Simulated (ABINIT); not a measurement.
# Pt (Fm-3m): electron-phonon coupling, part 4 of 5

Wanted: the coupling constant λ of Pt (Fm-3m) at ambient pressure.

ABINIT 10.8.3; DFT PBE, scalar-relativistic, plane waves, PseudoDojo norm-conserving pseudopotentials.

So far. Step 7 (Interpolated phonon bands): All branches are real along the path. Step 8 (Sums over the zone): At 300 K the heat capacity has reached 97 % of the Dulong-Petit value. The relaxed cell has a = 3.970 Å (conventional setting).

## 10. Coupling on the Fermi surface

The double-delta sum over the Fermi surface is done by tetrahedra, which need no width.

The input, eph.abi:

```
# electron-phonon driver
optdriver 7
eph_task 1
getwfk_filepath "nscfo_WFK"
getddb_filepath "all_DDB"
getdvdb_filepath "all_DVDB"
ddb_ngqpt 4 4 4
eph_intmeth 2
eph_fsewin 0.15
symdynmat 0
dipdip 0
dipquad 0
quadquad 0
ph_ngqpt 12 12 12
ph_nqshift 1
ph_qshift 0.0 0.0 0.0
ph_intmeth 1
ph_smear 3.0 meV
ph_ndivsm 8
ph_nqpath 3
ph_qpath 
    0.0 0.0 0.0
    0.5 0.0 0.5
    0.625 0.25 0.625
prtphdos 0

# basis, mesh and filling
ecut 38.0
ngkpt 36 36 36
nshiftk 1
shiftk 0.0 0.0 0.0
istwfk *1
occopt 7
tsmear 0.01
nband 15
nstep 100
diemac 1000000.0
prtebands 0
prtgsr 0

# cell and atoms
acell 5.304318594 5.304318594 5.304318594
rprim 
    0.0 0.7071067812 0.7071067812
    0.7071067812 0.0 0.7071067812
    0.7071067812 0.7071067812 0.0
ntypat 1
znucl 78
natom 1
typat 1
xred 
    0.0 0.0 0.0
pp_dirpath "./pseudo"
pseudos "Pt.upf"
```

Launch:

```bash
mrgdv merge all_DVDB dfpt_gammao_POT1 dfpt_qo_DS1_POT1 dfpt_qo_DS1_POT2 dfpt_qo_DS2_POT1 dfpt_qo_DS2_POT2 dfpt_qo_DS3_POT1 dfpt_qo_DS4_POT1 dfpt_qo_DS4_POT2 dfpt_qo_DS4_POT3 dfpt_qo_DS5_POT1 dfpt_qo_DS5_POT3 dfpt_qo_DS6_POT1 dfpt_qo_DS7_POT1 dfpt_qo_DS7_POT2
OMP_NUM_THREADS=1 mpirun -n 16 abinit eph.abi > eph.log
```

eph.abo, the main output file:

```text
[banners, grids, parts of the stress and lines that vanish by symmetry left out]
- input  file    -> eph.abi
- output file    -> eph.abo
- root for input  files -> ephi
- root for output files -> epho

 Symmetries : space group Fm -3 m (#225); Bravais cF (face-center cubic)
================================================================================
 Values of the parameters that define the memory need of the present run
     intxc =       0    ionmov =       0      iscf =       7    lmnmax =       8
     lnmax =       8     mgfft =      30  mpssoang =       4    mqgrid =    3001
     natom =       1  nloc_mem =       1    nspden =       1   nspinor =       1
    nsppol =       1      nsym =      48    n1xccc =    2501    ntypat =       1
    occopt =       7   xclevel =       2
-    mband =          15        mffmem =           1         mkmem =          78
       mpw =        1243          nfft =       27000          nkpt =        1240
================================================================================
================================================================================

--------------------------------------------------------------------------------
------------- Echo of variables that govern the present computation ------------
--------------------------------------------------------------------------------
-
- outvars: echo of selected default values
-   iomode0 =  0 , fftalg0 =312 , wfoptalg0 =  0
-
- outvars: echo of global parameters not present in the input file
-  max_nthreads =    1
-
 -outvars: echo values of preprocessed input variables --------
            acell      5.3043185940E+00  5.3043185940E+00  5.3043185940E+00 Bohr
              amu      1.95080000E+02
        ddb_ngqpt        4    4    4
           dipdip           0
          dipquad           0
             ecut      3.80000000E+01 Hartree
       eph_fsewin      1.50000000E-01 Hartree
-          fftalg         312
           istwfk        1    0    0    0    0    0    0    0    0    0
                         0    0    0    0    0    0    0    0    1    0
                         0    0    0    0    0    0    0    0    0    0
                         0    0    0    0    0    0    0    0    0    0
                         0    0    0    0    0    0    0    0    0    0
                       outvar_i_n : Printing only first  50 k-points.
              ixc     -101130
              kpt      0.00000000E+00  0.00000000E+00  0.00000000E+00
                       2.77777778E-02  0.00000000E+00  0.00000000E+00
                       5.55555556E-02  0.00000000E+00  0.00000000E+00
                       8.33333333E-02  0.00000000E+00  0.00000000E+00
                       [...]
                       outvar_i_n : Printing only first  50 k-points.
         kptrlatt       36    0    0      0   36    0      0    0   36
          kptrlen      1.90955469E+02
P           mkmem          78
            natom           1
            nband          15
            ngfft          30      30      30
             nkpt        1240
            nstep         100
             nsym          48
           ntypat           1
              occ      2.000000  2.000000  2.000000  2.000000  2.000000  2.000000
                       2.000000  2.000000  2.000000  0.000000  0.000000  0.000000
                       0.000000  0.000000  0.000000
                       2.000000  2.000000  2.000000  2.000000  2.000000  2.000000
                       [...]
                       prtocc : prtvol=0, do not print more k-points.
           occopt           7
        optdriver           7
       ph_intmeth        1
        ph_ndivsm           8
         ph_ngqpt       12   12   12
        ph_nqpath           3
         ph_smear      1.10247967E-04 Hartree
        prtebands           0
           prtgsr           0
         prtphdos           0
         quadquad           0
            rprim      0.0000000000E+00  7.0710678120E-01  7.0710678120E-01
                       7.0710678120E-01  0.0000000000E+00  7.0710678120E-01
                       7.0710678120E-01  7.0710678120E-01  0.0000000000E+00
          spgroup         225
        symdynmat        0
           symrel      1  0  0   0  1  0   0  0  1      -1  0  0   0 -1  0   0  0 -1
                       0 -1  1   0 -1  0   1 -1  0       0  1 -1   0  1  0  -1  1  0
                      -1  0  0  -1  0  1  -1  1  0       1  0  0   1  0 -1   1 -1  0
                       0  1 -1   1  0 -1   0  0 -1       0 -1  1  -1  0  1   0  0  1
                       [...]
            typat      1
              wtk        0.00002    0.00017    0.00017    0.00017    0.00017    0.00017
                         0.00017    0.00017    0.00017    0.00017    0.00017    0.00017
                         0.00017    0.00017    0.00017    0.00017    0.00017    0.00017
                         0.00009    0.00013    0.00051    0.00051    0.00051    0.00051
                       [...]
                       outvars : Printing only first  50 k-points.
            znucl       78.00000

================================================================================

 chkinp: Checking input parameters for consistency.

================================================================================
== DATASET  1 ==================================================================
-   mpi_nproc: 16, omp_nthreads: 1 (-1 if OMP is not activated)

--- !DatasetInfo
iteration_state: {dtset: 1, }
dimensions: {natom: 1, nkpt: 1240, mband: 15, nsppol: 1, nspinor: 1, nspden: 1, mpw: 1243, }
cutoff_energies: {ecut:  38.0, pawecutdg:  -1.0, }
electrons: {nelect:   1.80000000E+01, charge:   0.00000000E+00, occopt:   7.00000000E+00, tsmear:   1.00000000E-02, }
meta: {optdriver: 7, eph_task: 1, }
...

 mkfilename: getwfk from: nscfo_WFK

 mkfilename: getddb from: all_DDB

 mkfilename: getdvdb from: all_DVDB

- Reading GS states from WFK file: nscfo_WFK
- Reading DDB from file: all_DDB
- Reading DVDB from file: all_DVDB

  ==== Info on the Cryst% object ====
 Real(R)+Recip(G) space primitive vectors, cartesian coordinates (Bohr,Bohr^-1):
 R(1)=  0.0000000  3.7507196  3.7507196  G(1)= -0.1333078  0.1333078  0.1333078
 R(2)=  3.7507196  0.0000000  3.7507196  G(2)=  0.1333078 -0.1333078  0.1333078
 R(3)=  3.7507196  3.7507196  0.0000000  G(3)=  0.1333078  0.1333078 -0.1333078
 Unit cell volume ucvol=  1.0552948E+02 bohr^3
 Angles (23,13,12)=  6.00000000E+01  6.00000000E+01  6.00000000E+01 degrees
 Time-reversal symmetry is present
 Reduced atomic positions [iatom, xred, symbol]:
    1)    0.0000000  0.0000000  0.0000000  Pt

 DDB file with 8 blocks has been read.
- Cannot find dielectric tensor and Born effective charges in DDB file: all_DDB
 Values initialized with zeros.
- Cannot find quadrupole tensor in DDB file: all_DDB
 Values initialized with zeros.
       Homogeneous q point set in the B.Z.
 Grid q points  :       64
  1)   0.00000000E+00  0.00000000E+00  0.00000000E+00
  2)   2.50000000E-01  0.00000000E+00  0.00000000E+00
  3)   5.00000000E-01  0.00000000E+00  0.00000000E+00
  4)  -2.50000000E-01  0.00000000E+00  0.00000000E+00
  5)   0.00000000E+00  2.50000000E-01  0.00000000E+00
  6)   2.50000000E-01  2.50000000E-01  0.00000000E+00
  7)   5.00000000E-01  2.50000000E-01  0.00000000E+00
  8)  -2.50000000E-01  2.50000000E-01  0.00000000E+00
  9)   0.00000000E+00  5.00000000E-01  0.00000000E+00
 10)   2.50000000E-01  5.00000000E-01  0.00000000E+00
 11)   5.00000000E-01  5.00000000E-01  0.00000000E+00
 12)  -2.50000000E-01  5.00000000E-01  0.00000000E+00
 13)   0.00000000E+00 -2.50000000E-01  0.00000000E+00
 14)   2.50000000E-01 -2.50000000E-01  0.00000000E+00
[...]
58)   2.50000000E-01  5.00000000E-01 -2.50000000E-01
 59)   5.00000000E-01  5.00000000E-01 -2.50000000E-01
 60)  -2.50000000E-01  5.00000000E-01 -2.50000000E-01
 61)   0.00000000E+00 -2.50000000E-01 -2.50000000E-01
 62)   2.50000000E-01 -2.50000000E-01 -2.50000000E-01
 63)   5.00000000E-01 -2.50000000E-01 -2.50000000E-01
 64)  -2.50000000E-01 -2.50000000E-01 -2.50000000E-01

 The interatomic forces have been obtained

--- Pseudopotential description ------------------------------------------------
- pspini: atom type   1  psp file is ./pseudo/Pt.upf

   4.77721329E+02                                ecore*ucvol(ha*bohr**3)
--------------------------------------------------------------------------------

 Linear tetrahedron method.
 Mesh step:  10.0 (meV) with npts: 13872
 From emin: -91.2 to emax:  47.5 (eV)
 Number of k-points in the IBZ: 1240
 Fermi level:   1.56198743E+01 (eV)
 Total electron DOS at Fermi level in states/eV:   2.20903491E+00
 Total number of electrons at eF:   18.0

- Writing electron DOS to file: epho_EDOS

 ==== Fermi surface info ====
 FS integration done with tetrahedron method
 Total number of k-points in the full mesh: 46656
 For spin: 1
    Number of BZ k-points close to the Fermi surface: 46656 [100.0 %]
    Maximum number of bands crossing the Fermi level: 5
    min band: 6
    Max band: 10

 q-point =    0.000000E+00    0.000000E+00    0.000000E+00
 Mode number    Frequency (Ha)  Linewidth (Ha)  Lambda(q,n)
    1        0.000000E+00    0.000000E+00    0.000000E+00
    2        0.000000E+00    0.000000E+00    0.000000E+00
    3        0.000000E+00    0.000000E+00    0.000000E+00

 q-point =    2.500000E-01    0.000000E+00    0.000000E+00
 Mode number    Frequency (Ha)  Linewidth (Ha)  Lambda(q,n)
    1        2.352219E-04    2.949030E-06    2.822414E-01
    2        2.352219E-04    2.948351E-06    2.821764E-01
    3        5.773763E-04    8.854975E-06    1.406586E-01

 q-point =    5.000000E-01    0.000000E+00    0.000000E+00
 Mode number    Frequency (Ha)  Linewidth (Ha)  Lambda(q,n)
    1        3.984604E-04    4.432351E-06    1.478294E-01
    2        3.984604E-04    4.433799E-06    1.478777E-01
    3        8.398777E-04    5.485390E-06    4.117867E-02

 q-point =    2.500000E-01    2.500000E-01    0.000000E+00
 Mode number    Frequency (Ha)  Linewidth (Ha)  Lambda(q,n)
    1        3.390063E-04    2.498855E-06    1.151390E-01
    2        3.390063E-04    2.498602E-06    1.151274E-01
    3        5.938971E-04    1.342820E-05    2.016008E-01

 q-point =    5.000000E-01    2.500000E-01    0.000000E+00
 Mode number    Frequency (Ha)  Linewidth (Ha)  Lambda(q,n)
    1        4.615093E-04    4.263372E-06    1.059959E-01
    2        4.916764E-04    8.850276E-06    1.938630E-01
[...]
q-point =   -2.500000E-01    2.500000E-01    0.000000E+00
 Mode number    Frequency (Ha)  Linewidth (Ha)  Lambda(q,n)
[...]
3        7.167527E-04    1.079699E-05    1.112912E-01

 q-point =    5.000000E-01    5.000000E-01    0.000000E+00
 Mode number    Frequency (Ha)  Linewidth (Ha)  Lambda(q,n)
    1        5.470996E-04    2.808229E-05    4.968171E-01
    2        5.470996E-04    2.811387E-05    4.973758E-01
    3        8.144285E-04    1.148300E-04    9.167407E-01

 q-point =   -2.500000E-01    5.000000E-01    2.500000E-01
 Mode number    Frequency (Ha)  Linewidth (Ha)  Lambda(q,n)
    1        4.680102E-04    1.333983E-05    3.225050E-01
    2        6.583894E-04    5.371470E-06    6.561822E-02
    3        6.583894E-04    5.372940E-06    6.563617E-02

 lambda=   0.5707

== END DATASET(S) ==============================================================
================================================================================

 -outvars: echo values of variables after computation
            acell      5.3043185940E+00  5.3043185940E+00  5.3043185940E+00 Bohr
           etotal      0.0000000000E+00
            fcart      0.0000000000E+00  0.0000000000E+00  0.0000000000E+00
           strten      0.0000000000E+00  0.0000000000E+00  0.0000000000E+00
================================================================================
```

The job ended after 2.3 min (16 MPI ranks of Arm Neoverse V1, shared host).

Numbers from this step:

- electron-phonon coupling constant: 0.5707
- density of states at the Fermi level: 2.209 states/eV/cell
- logarithmic mean frequency weighted by the coupling: 141.7 K

Couplings of single modes at the solved wavevectors; frequencies and widths converted from Hartree. Mode couplings:

```
 q (fractions)  mode  frequency (cm⁻¹)  lambda  linewidth (GHz)
      0.25 0 0     1              51.6  0.2822             19.4
      0.25 0 0     2              51.6  0.2822             19.4
      0.25 0 0     3             126.7  0.1407            58.26
       0.5 0 0     1              87.5  0.1478            29.16
       0.5 0 0     2              87.5  0.1479            29.17
       0.5 0 0     3             184.3  0.0412            36.09
   0.25 0.25 0     1              74.4  0.1151            16.44
   0.25 0.25 0     2              74.4  0.1151            16.44
   0.25 0.25 0     3             130.3  0.2016            88.35
    0.5 0.25 0     1             101.3   0.106            28.05
    0.5 0.25 0     2             107.9  0.1939            58.23
    0.5 0.25 0     3             167.2  0.0445             32.1
  -0.25 0.25 0     1              72.6  0.4997               68
  -0.25 0.25 0     2             107.2   0.241            71.41
  -0.25 0.25 0     3             157.3  0.1113            71.04
     0.5 0.5 0     1             120.1  0.4968            184.8
     0.5 0.5 0     2             120.1  0.4974              185
     0.5 0.5 0     3             178.7  0.9167            755.5
-0.25 0.5 0.25     1             102.7  0.3225            87.77
-0.25 0.5 0.25     2             144.5  0.0656            35.34
-0.25 0.5 0.25     3             144.5  0.0656            35.35
```

ω_log is not in the output file: it is worked out here from the mode couplings with the weights of the stars. The run also writes an interpolated α²F; it is smeared by 3 meV, which distorts soft spectra, and is not used here.

λ sums to 0.57 on the q mesh, where the acoustic modes at Γ count as zero; the strongest single coupling, 0.92, is that of mode 3 at q = (0.5 0.5 0) (the Gaussian sums give totals of 0.37 and 0.29), a spike that the Gaussian sums don't show.

(Part 4 of 5 ends here.)

[Host names and launcher messages were left out of these logs when they were recorded.]

[Logs are printed without paths, hosts, clocks, repeated set-up lines and the standing remarks that a program may print on its own settings, such as how far it seeks lower states.]

[Hosts, paths, dates, database ids (printed as entryN), source tags and the programs' standing remarks are cut or masked in the printed files.]
